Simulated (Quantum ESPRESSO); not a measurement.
**SrFe2As2: which magnetic order is lowest**

Aim: find out which collinear order of SrFe2As2 costs least.

Program: Quantum ESPRESSO 7.5. Level of theory: PBE; plane waves with GBRV 1.5 PBE potentials, no spin-orbit coupling. Results are calculated unless marked as measured.

Experimental background.

For SrFe2As2, orthorhombic, distorted ThCr2Si2-type (single crystal from an earlier study), “Magnetic and lattice coupling in single-crystal SrFe2As2: A neutron scattering study” (2009, arxiv:0908.4253) quotes earlier work: moment (ordered moment per Fe from neutron diffraction) 0.94 μB [Literature value cited from another crystal; temperature not stated].

## (1) The structure

The structure is orthorhombic, space group Fmmm (No. 69). Conventional cell: a = 5.518 Å, b = 5.578 Å, c = 12.296 Å, α = 90.00°, β = 90.00°, γ = 90.00°. Sr has 8 As at 3.24 to 3.27 Å nearest. Nearest to Fe lie 4 As at 2.39 Å. As has 4 Fe at 2.39 Å and 4 Sr at 3.24 to 3.27 Å nearest. Farther neighbours are not listed.

The cell comes from the Crystallography Open Database.

## (2) Run 1 (ferro ++)

The signs are those of the starting moments on the seeded atoms, the atoms that are given a moment.

File pw.in:

```
&CONTROL
  calculation = 'scf'
  prefix = 'pwscf'
  outdir = './tmp'
  pseudo_dir = './pseudo'
  disk_io = 'nowf'
/
&SYSTEM
  ibrav = 0
  celldm(1) = 8
  nat = 5
  ntyp = 3
  ecutwfc = 40
  ecutrho = 280
  nbnd = 38
  occupations = 'smearing'
  smearing = 'fd'
  degauss = 0.00367493
  nspin = 2
  starting_magnetization(1) = 0
  starting_magnetization(2) = 0.175
  starting_magnetization(3) = 0
/
&ELECTRONS
  conv_thr = 1d-08
  electron_maxstep = 150
  mixing_beta = 0.3
/
ATOMIC_SPECIES
Sr     87.6200 sr_pbe_v1.uspp.F.UPF
Fe     55.8450 fe_pbe_v1.5.uspp.F.UPF
As     74.9216 as_pbe_v1.uspp.F.UPF
CELL_PARAMETERS alat
   0.0000000000000    0.6588412025625    1.4523135807163
   0.6516602432889    0.0000000000000    1.4523135807163
   0.6516602432889    0.6588412025625    0.0000000000000
ATOMIC_POSITIONS crystal
Sr      0.0000000000    0.0000000000    0.0000000000
Fe      0.7500000000    0.7500000000    0.7500000000
Fe      0.2500000000    0.2500000000    0.2500000000
As      0.3612000000    0.3612000000    0.6388000000
As      0.6388000000    0.6388000000    0.3612000000
K_POINTS automatic
8 8 8 0 0 0
```

The run is started by

```console
> OMP_NUM_THREADS=1 mpirun -n 4 pw.x -nk 4 -in pw.in > pw.out
```

Output:

```text
Program PWSCF v.7.5 starts

     Message from routine setup:
     using ibrav=0 with symmetry is DISCOURAGED, use correct ibrav instead

     K-points division:     npool     =       4
     Subspace diagonalization in iterative solution of the eigenvalue problem:

     G-vector sticks info
     --------------------
     sticks:   dense  smooth     PW     G-vecs:    dense   smooth      PW
     Sum        2003    1147    363                50435    21803    3827

     Using Slab Decomposition

     bravais-lattice index     =            0
     lattice parameter (alat)  =       8.0000  a.u.
     unit-cell volume          =     638.5021 (a.u.)^3
     number of atoms/cell      =            5
     number of atomic types    =            3
     number of electrons       =        52.00
     number of Kohn-Sham states=           38
     kinetic-energy cutoff     =      40.0000  Ry
     charge density cutoff     =     280.0000  Ry
     scf convergence threshold =      1.0E-08
     mixing beta               =       0.3000
     number of iterations used =            8  plain     mixing
     Exchange-correlation= SLA  PW   PBE  PBE
                           (   1   4   3   4   0   0   0)

     celldm(1)=   8.000000  celldm(2)=   0.000000  celldm(3)=   0.000000
     celldm(4)=   0.000000  celldm(5)=   0.000000  celldm(6)=   0.000000

     crystal axes: (cart. coord. in units of alat)
               a(1) = (   0.000000   0.658841   1.452314 )
               a(2) = (   0.651660   0.000000   1.452314 )
               a(3) = (   0.651660   0.658841   0.000000 )

     reciprocal axes: (cart. coord. in units 2 pi/alat)
               b(1) = ( -0.767271  0.758908  0.344278 )
               b(2) = (  0.767271 -0.758908  0.344278 )
               b(3) = (  0.767271  0.758908 -0.344278 )

     PseudoPot. # 1 for Sr read from file:
     sr_pbe_v1.uspp.F.UPF
     Pseudo is Ultrasoft + core correction, Zval = 10.0
     Generated by new atomic code, or converted to UPF format
     Using radial grid of  883 points,  6 beta functions with:
                l(1) =   0
                l(2) =   0
                l(3) =   1
                l(4) =   1
                l(5) =   2
                l(6) =   2
     Q(r) pseudized with  6 coefficients,  rinner =    1.400   1.400   1.400
                                                       1.400   1.400

     PseudoPot. # 2 for Fe read from file:
     fe_pbe_v1.5.uspp.F.UPF
     Pseudo is Ultrasoft + core correction, Zval = 16.0
     Generated by new atomic code, or converted to UPF format
     Using radial grid of  861 points,  6 beta functions with:
                l(1) =   0
                l(2) =   0
                l(3) =   1
                l(4) =   1
                l(5) =   2
                l(6) =   2
     Q(r) pseudized with  8 coefficients,  rinner =    1.000   1.000   1.000
                                                       1.000   1.000

     PseudoPot. # 3 for As read from file:
     as_pbe_v1.uspp.F.UPF
     Pseudo is Ultrasoft + core correction, Zval =  5.0
     Generated by new atomic code, or converted to UPF format
     Using radial grid of  875 points,  6 beta functions with:
                l(1) =   0
                l(2) =   0
                l(3) =   1
                l(4) =   1
                l(5) =   2
                l(6) =   2
     Q(r) pseudized with  8 coefficients,  rinner =    1.300   1.300   1.300
                                                       1.300   1.300

     atomic species   valence    mass     pseudopotential
     Sr               10.00    87.62000     Sr( 1.00)
     Fe               16.00    55.84500     Fe( 1.00)
     As                5.00    74.92160     As( 1.00)

     Starting magnetic structure
     atomic species   magnetization
     Sr              0.000
     Fe              0.175
     As              0.000

      8 Sym. Ops., with inversion, found

   Cartesian axes

     site n.     atom                  positions (alat units)
         1        Sr     tau(   1) = (   0.0000000   0.0000000   0.0000000  )
         2        Fe     tau(   2) = (   0.9774904   0.9882618   2.1784704  )
         3        Fe     tau(   3) = (   0.3258301   0.3294206   0.7261568  )
         4        As     tau(   4) = (   0.6516602   0.6588412   1.0491513  )
         5        As     tau(   5) = (   0.6516602   0.6588412   1.8554758  )

     number of k points=    95  Fermi-Dirac smearing, width (Ry)=  0.0037
                       cart. coord. in units 2pi/alat
        k(    1) = (   0.0000000   0.0000000   0.0000000), wk =   0.0019531
        k(    2) = (   0.0959089   0.0948635  -0.0430348), wk =   0.0156250
        k(    3) = (   0.1918177   0.1897271  -0.0860696), wk =   0.0156250
        k(    4) = (   0.2877266   0.2845906  -0.1291043), wk =   0.0156250
        k(    5) = (  -0.3836355  -0.3794541   0.1721391), wk =   0.0078125
        [... 90 further k-points ...]

     Dense  grid:    50435 G-vectors     FFT dimensions: (  72,  72,  40)

     Smooth grid:    21803 G-vectors     FFT dimensions: (  54,  54,  30)

     Check: negative core charge=   -0.000016
     Generating pointlists ...
     new r_m :   0.3161 (alat units)  2.5288 (a.u.) for type    1
     new r_m :   0.2330 (alat units)  1.8639 (a.u.) for type    2
     new r_m :   0.2330 (alat units)  1.8639 (a.u.) for type    3

     Initial potential from superposition of free atoms

     starting charge      49.9658, renormalised to      52.0000

     negative rho (up, down):  3.317E-02 3.318E-02
     Starting wfcs are   47 randomized atomic wfcs

     Self-consistent Calculation

     iteration #  1     ecut=    40.00 Ry     beta= 0.30
     Davidson diagonalization with overlap
     ethr =  1.00E-02,  avg # of iterations =  3.3

     negative rho (up, down):  3.246E-02 3.247E-02

     total energy              =    -651.44389141 Ry
     estimated scf accuracy    <       1.22321735 Ry

     total magnetization       =     3.77 Bohr mag/cell
     absolute magnetization    =     4.15 Bohr mag/cell

     iteration #  2     ecut=    40.00 Ry     beta= 0.30
     Davidson diagonalization with overlap
     ethr =  2.35E-03,  avg # of iterations =  2.1

     negative rho (up, down):  3.233E-02 3.233E-02

     total energy              =    -651.45412519 Ry
     estimated scf accuracy    <       0.45866159 Ry

     total magnetization       =     4.72 Bohr mag/cell
     absolute magnetization    =     4.99 Bohr mag/cell

     iteration #  3     ecut=    40.00 Ry     beta= 0.30
     Davidson diagonalization with overlap
     ethr =  8.82E-04,  avg # of iterations =  2.3

     negative rho (up, down):  3.229E-02 3.229E-02

     total energy              =    -651.48865629 Ry
     estimated scf accuracy    <       0.71905100 Ry

     total magnetization       =     3.34 Bohr mag/cell
     absolute magnetization    =     3.88 Bohr mag/cell

     [... further iterations left out ...]

     iteration # 12     ecut=    40.00 Ry     beta= 0.30
     Davidson diagonalization with overlap
     ethr =  1.29E-08,  avg # of iterations =  2.7

     negative rho (up, down):  3.296E-02 3.296E-02

     total energy              =    -651.55350504 Ry
     estimated scf accuracy    <       0.00000096 Ry

     total magnetization       =     4.11 Bohr mag/cell
     absolute magnetization    =     4.54 Bohr mag/cell

     iteration # 13     ecut=    40.00 Ry     beta= 0.30
     Davidson diagonalization with overlap
     ethr =  1.85E-09,  avg # of iterations =  4.0

     negative rho (up, down):  3.296E-02 3.296E-02

     total energy              =    -651.55350454 Ry
     estimated scf accuracy    <       0.00000045 Ry

     total magnetization       =     4.11 Bohr mag/cell
     absolute magnetization    =     4.53 Bohr mag/cell

     iteration # 14     ecut=    40.00 Ry     beta= 0.30
     Davidson diagonalization with overlap
     ethr =  8.59E-10,  avg # of iterations =  3.2

     negative rho (up, down):  3.296E-02 3.296E-02

     total energy              =    -651.55350623 Ry
     estimated scf accuracy    <       0.00000006 Ry

     total magnetization       =     4.10 Bohr mag/cell
     absolute magnetization    =     4.52 Bohr mag/cell

     iteration # 15     ecut=    40.00 Ry     beta= 0.30
     Davidson diagonalization with overlap
     ethr =  1.13E-10,  avg # of iterations =  2.5

     negative rho (up, down):  3.296E-02 3.295E-02

     Magnetic moment per site  (integrated on atomic sphere of radius R)
     atom   1 (R=0.316)  charge=  8.2408  magn=  0.0134
     atom   2 (R=0.233)  charge= 14.2256  magn=  2.0427
     atom   3 (R=0.233)  charge= 14.2256  magn=  2.0427
     atom   4 (R=0.233)  charge=  2.6045  magn= -0.0483
     atom   5 (R=0.233)  charge=  2.6045  magn= -0.0483

     End of self-consistent calculation

     Number of k-points >= 100: set verbosity='high' to print the bands.

     the Fermi energy is    11.1622 ev

!    total energy              =    -651.55350628 Ry
     estimated scf accuracy    <          5.9E-09 Ry
     smearing contrib. (-TS)   =      -0.00311444 Ry
     internal energy E=F+TS    =    -651.55039184 Ry

     The total energy is F=E-TS. E is the sum of the following terms:
     one-electron contribution =    -454.49027869 Ry
     hartree contribution      =     248.22650548 Ry
     xc contribution           =    -140.08136310 Ry
     ewald contribution        =    -305.20525553 Ry

     total magnetization       =     4.10 Bohr mag/cell
     absolute magnetization    =     4.52 Bohr mag/cell

     convergence has been achieved in  15 iterations

=------------------------------------------------------------------------------=
   JOB DONE.
=------------------------------------------------------------------------------=
```

It took 2.9 min on 4 MPI ranks of Intel Xeon 6975P-C (Granite Rapids), shared host; peak memory 0.85 GiB; 11 min of CPU time.

Spin moment in the atom's sphere by atom:

```
atom  spin moment in the atom's sphere (μB)
 Sr1                                   0.01
 Fe2                                   2.04
 Fe3                                   2.04
 As4                                  -0.05
 As5                                  -0.05
```

Numbers from this step:

```yaml
smearing_term_ts: 0.04237 eV
magnetization: 4.097 μB
absolute_magnetization: 4.524 μB
final_state: ferromagnetic
```

## (3) Run 2, typed as antiferro +−

pw.in, as its differences from that of step 2:

```diff
@@ -11,6 +11,6 @@
   nat = 5
-  ntyp = 3
+  ntyp = 4
   ecutwfc = 40
   ecutrho = 280
-  nbnd = 38
+  nbnd = 36
   occupations = 'smearing'
@@ -21,3 +21,4 @@
   starting_magnetization(2) = 0.175
-  starting_magnetization(3) = 0
+  starting_magnetization(3) = -0.175
+  starting_magnetization(4) = 0
 /
@@ -30,3 +31,4 @@
 Sr     87.6200 sr_pbe_v1.uspp.F.UPF
-Fe     55.8450 fe_pbe_v1.5.uspp.F.UPF
+Fe1    55.8450 fe_pbe_v1.5.uspp.F.UPF
+Fe2    55.8450 fe_pbe_v1.5.uspp.F.UPF
 As     74.9216 as_pbe_v1.uspp.F.UPF
@@ -38,4 +40,4 @@
 Sr      0.0000000000    0.0000000000    0.0000000000
-Fe      0.7500000000    0.7500000000    0.7500000000
-Fe      0.2500000000    0.2500000000    0.2500000000
+Fe1     0.7500000000    0.7500000000    0.7500000000
+Fe2     0.2500000000    0.2500000000    0.2500000000
 As      0.3612000000    0.3612000000    0.6388000000
```

Output:

```text
[banner, memory and clock lines left out]
Program PWSCF v.7.5 starts

     Message from routine setup:
     using ibrav=0 with symmetry is DISCOURAGED, use correct ibrav instead

     bravais-lattice index     =            0
     lattice parameter (alat)  =       8.0000  a.u.
     unit-cell volume          =     638.5021 (a.u.)^3
     number of atoms/cell      =            5
     number of atomic types    =            4
     number of electrons       =        52.00
     number of Kohn-Sham states=           36
     kinetic-energy cutoff     =      40.0000  Ry
     charge density cutoff     =     280.0000  Ry
     scf convergence threshold =      1.0E-08
     mixing beta               =       0.3000
     number of iterations used =            8  plain     mixing
     Exchange-correlation= SLA  PW   PBE  PBE
                           (   1   4   3   4   0   0   0)

     celldm(1)=   8.000000  celldm(2)=   0.000000  celldm(3)=   0.000000
     celldm(4)=   0.000000  celldm(5)=   0.000000  celldm(6)=   0.000000

     crystal axes: (cart. coord. in units of alat)
               a(1) = (   0.000000   0.658841   1.452314 )
               a(2) = (   0.651660   0.000000   1.452314 )
               a(3) = (   0.651660   0.658841   0.000000 )

     reciprocal axes: (cart. coord. in units 2 pi/alat)
               b(1) = ( -0.767271  0.758908  0.344278 )
               b(2) = (  0.767271 -0.758908  0.344278 )
               b(3) = (  0.767271  0.758908 -0.344278 )

     PseudoPot. # 1 for Sr read from file:
     sr_pbe_v1.uspp.F.UPF
     Pseudo is Ultrasoft + core correction, Zval = 10.0

     PseudoPot. # 2 for Fe read from file:
     fe_pbe_v1.5.uspp.F.UPF
     Pseudo is Ultrasoft + core correction, Zval = 16.0

     PseudoPot. # 3 for Fe read from file:
     fe_pbe_v1.5.uspp.F.UPF
     Pseudo is Ultrasoft + core correction, Zval = 16.0

     PseudoPot. # 4 for As read from file:
     as_pbe_v1.uspp.F.UPF
     Pseudo is Ultrasoft + core correction, Zval =  5.0

     atomic species   valence    mass     pseudopotential
     Sr               10.00    87.62000     Sr( 1.00)
     Fe1              16.00    55.84500     Fe( 1.00)
     Fe2              16.00    55.84500     Fe( 1.00)
     As                5.00    74.92160     As( 1.00)

     Starting magnetic structure
     atomic species   magnetization
     Sr              0.000
     Fe1             0.175
     Fe2            -0.175
     As              0.000

      4 Sym. Ops. (no inversion) found

   Cartesian axes

     site n.     atom                  positions (alat units)
         1        Sr     tau(   1) = (   0.0000000   0.0000000   0.0000000  )
         2        Fe1    tau(   2) = (   0.9774904   0.9882618   2.1784704  )
         3        Fe2    tau(   3) = (   0.3258301   0.3294206   0.7261568  )
         4        As     tau(   4) = (   0.6516602   0.6588412   1.0491513  )
         5        As     tau(   5) = (   0.6516602   0.6588412   1.8554758  )

     number of k points=    95  Fermi-Dirac smearing, width (Ry)=  0.0037
                       cart. coord. in units 2pi/alat
        k(    1) = (   0.0000000   0.0000000   0.0000000), wk =   0.0019531
        k(    2) = (   0.0959089   0.0948635  -0.0430348), wk =   0.0156250
        k(    3) = (   0.1918177   0.1897271  -0.0860696), wk =   0.0156250
        k(    4) = (   0.2877266   0.2845906  -0.1291043), wk =   0.0156250
        k(    5) = (  -0.3836355  -0.3794541   0.1721391), wk =   0.0078125
        [... 90 further k-points ...]

     Dense  grid:    50435 G-vectors     FFT dimensions: (  72,  72,  40)

     Smooth grid:    21803 G-vectors     FFT dimensions: (  54,  54,  30)

     Check: negative core charge=   -0.000016
     Generating pointlists ...
     new r_m :   0.3161 (alat units)  2.5288 (a.u.) for type    1
     new r_m :   0.2330 (alat units)  1.8639 (a.u.) for type    2
     new r_m :   0.2330 (alat units)  1.8639 (a.u.) for type    3
     new r_m :   0.2330 (alat units)  1.8639 (a.u.) for type    4

     Initial potential from superposition of free atoms

     starting charge      49.9658, renormalised to      52.0000

     negative rho (up, down):  3.318E-02 3.318E-02
     Starting wfcs are   47 randomized atomic wfcs

     Self-consistent Calculation

     iteration #  1     ecut=    40.00 Ry     beta= 0.30
     Davidson diagonalization with overlap
     ethr =  1.00E-02,  avg # of iterations =  2.6

     negative rho (up, down):  3.247E-02 3.247E-02

     total energy              =    -651.47264895 Ry
     estimated scf accuracy    <       1.23329407 Ry

     total magnetization       =     0.00 Bohr mag/cell
     absolute magnetization    =     4.14 Bohr mag/cell

     iteration #  2     ecut=    40.00 Ry     beta= 0.30
     Davidson diagonalization with overlap
     ethr =  2.37E-03,  avg # of iterations =  2.0

     negative rho (up, down):  3.233E-02 3.233E-02

     total energy              =    -651.47087351 Ry
     estimated scf accuracy    <       0.45685576 Ry

     total magnetization       =    -0.00 Bohr mag/cell
     absolute magnetization    =     4.88 Bohr mag/cell

     [... further iterations left out ...]

     iteration # 15     ecut=    40.00 Ry     beta= 0.30
     Davidson diagonalization with overlap
     ethr =  1.22E-10,  avg # of iterations =  4.1

     negative rho (up, down):  3.299E-02 3.299E-02

     total energy              =    -651.56872376 Ry
     estimated scf accuracy    <       0.00000002 Ry

     total magnetization       =     0.00 Bohr mag/cell
     absolute magnetization    =     4.21 Bohr mag/cell

     iteration # 16     ecut=    40.00 Ry     beta= 0.30
     Davidson diagonalization with overlap
     ethr =  4.48E-11,  avg # of iterations =  2.0

     negative rho (up, down):  3.299E-02 3.299E-02

     Magnetic moment per site  (integrated on atomic sphere of radius R)
     atom   1 (R=0.316)  charge=  8.2303  magn= -0.0000
     atom   2 (R=0.233)  charge= 14.2382  magn=  1.8691
     atom   3 (R=0.233)  charge= 14.2383  magn= -1.8689
     atom   4 (R=0.233)  charge=  2.6108  magn= -0.0000
     atom   5 (R=0.233)  charge=  2.6108  magn=  0.0000

     End of self-consistent calculation

     Number of k-points >= 100: set verbosity='high' to print the bands.

     the Fermi energy is    11.1969 ev

!    total energy              =    -651.56872378 Ry
     estimated scf accuracy    <          9.3E-09 Ry
     smearing contrib. (-TS)   =      -0.00290831 Ry
     internal energy E=F+TS    =    -651.56581547 Ry

     The total energy is F=E-TS. E is the sum of the following terms:
     one-electron contribution =    -454.87436547 Ry
     hartree contribution      =     248.58235415 Ry
     xc contribution           =    -140.06854863 Ry
     ewald contribution        =    -305.20525553 Ry

     total magnetization       =     0.00 Bohr mag/cell
     absolute magnetization    =     4.21 Bohr mag/cell

     convergence has been achieved in  16 iterations
```

Run time: 3 min. Hardware: 4 MPI ranks; peak memory 0.83 GiB.

Spin moment in the atom's sphere by atom:

```
atom  spin moment in the atom's sphere (μB)
 Sr1                                   0.00
 Fe2                                   1.87
 Fe3                                  -1.87
 As4                                   0.00
 As5                                   0.00
```

This step gave:

```yaml
smearing_term_ts: 0.03957 eV
magnetization: 0 μB
absolute_magnetization: 4.211 μB
final_state: antiferromagnetic
```

(Part 1 of 2 ends here.)

[Logs and program files are shortened in this print: banners, set-up blocks, solver, clock and traceback lines can be left out without a mark of their own.]

[Logs are printed without paths, hosts, clocks, repeated set-up lines and the standing remarks that a program may print on its own settings, such as how far it seeks lower states.]

[Hosts, paths, dates, database ids (printed as entryN), source tags and the programs' standing remarks are cut or masked in the printed files.]

[Where a cell is said to come from a database of computed structures, the database is the Materials Project.]
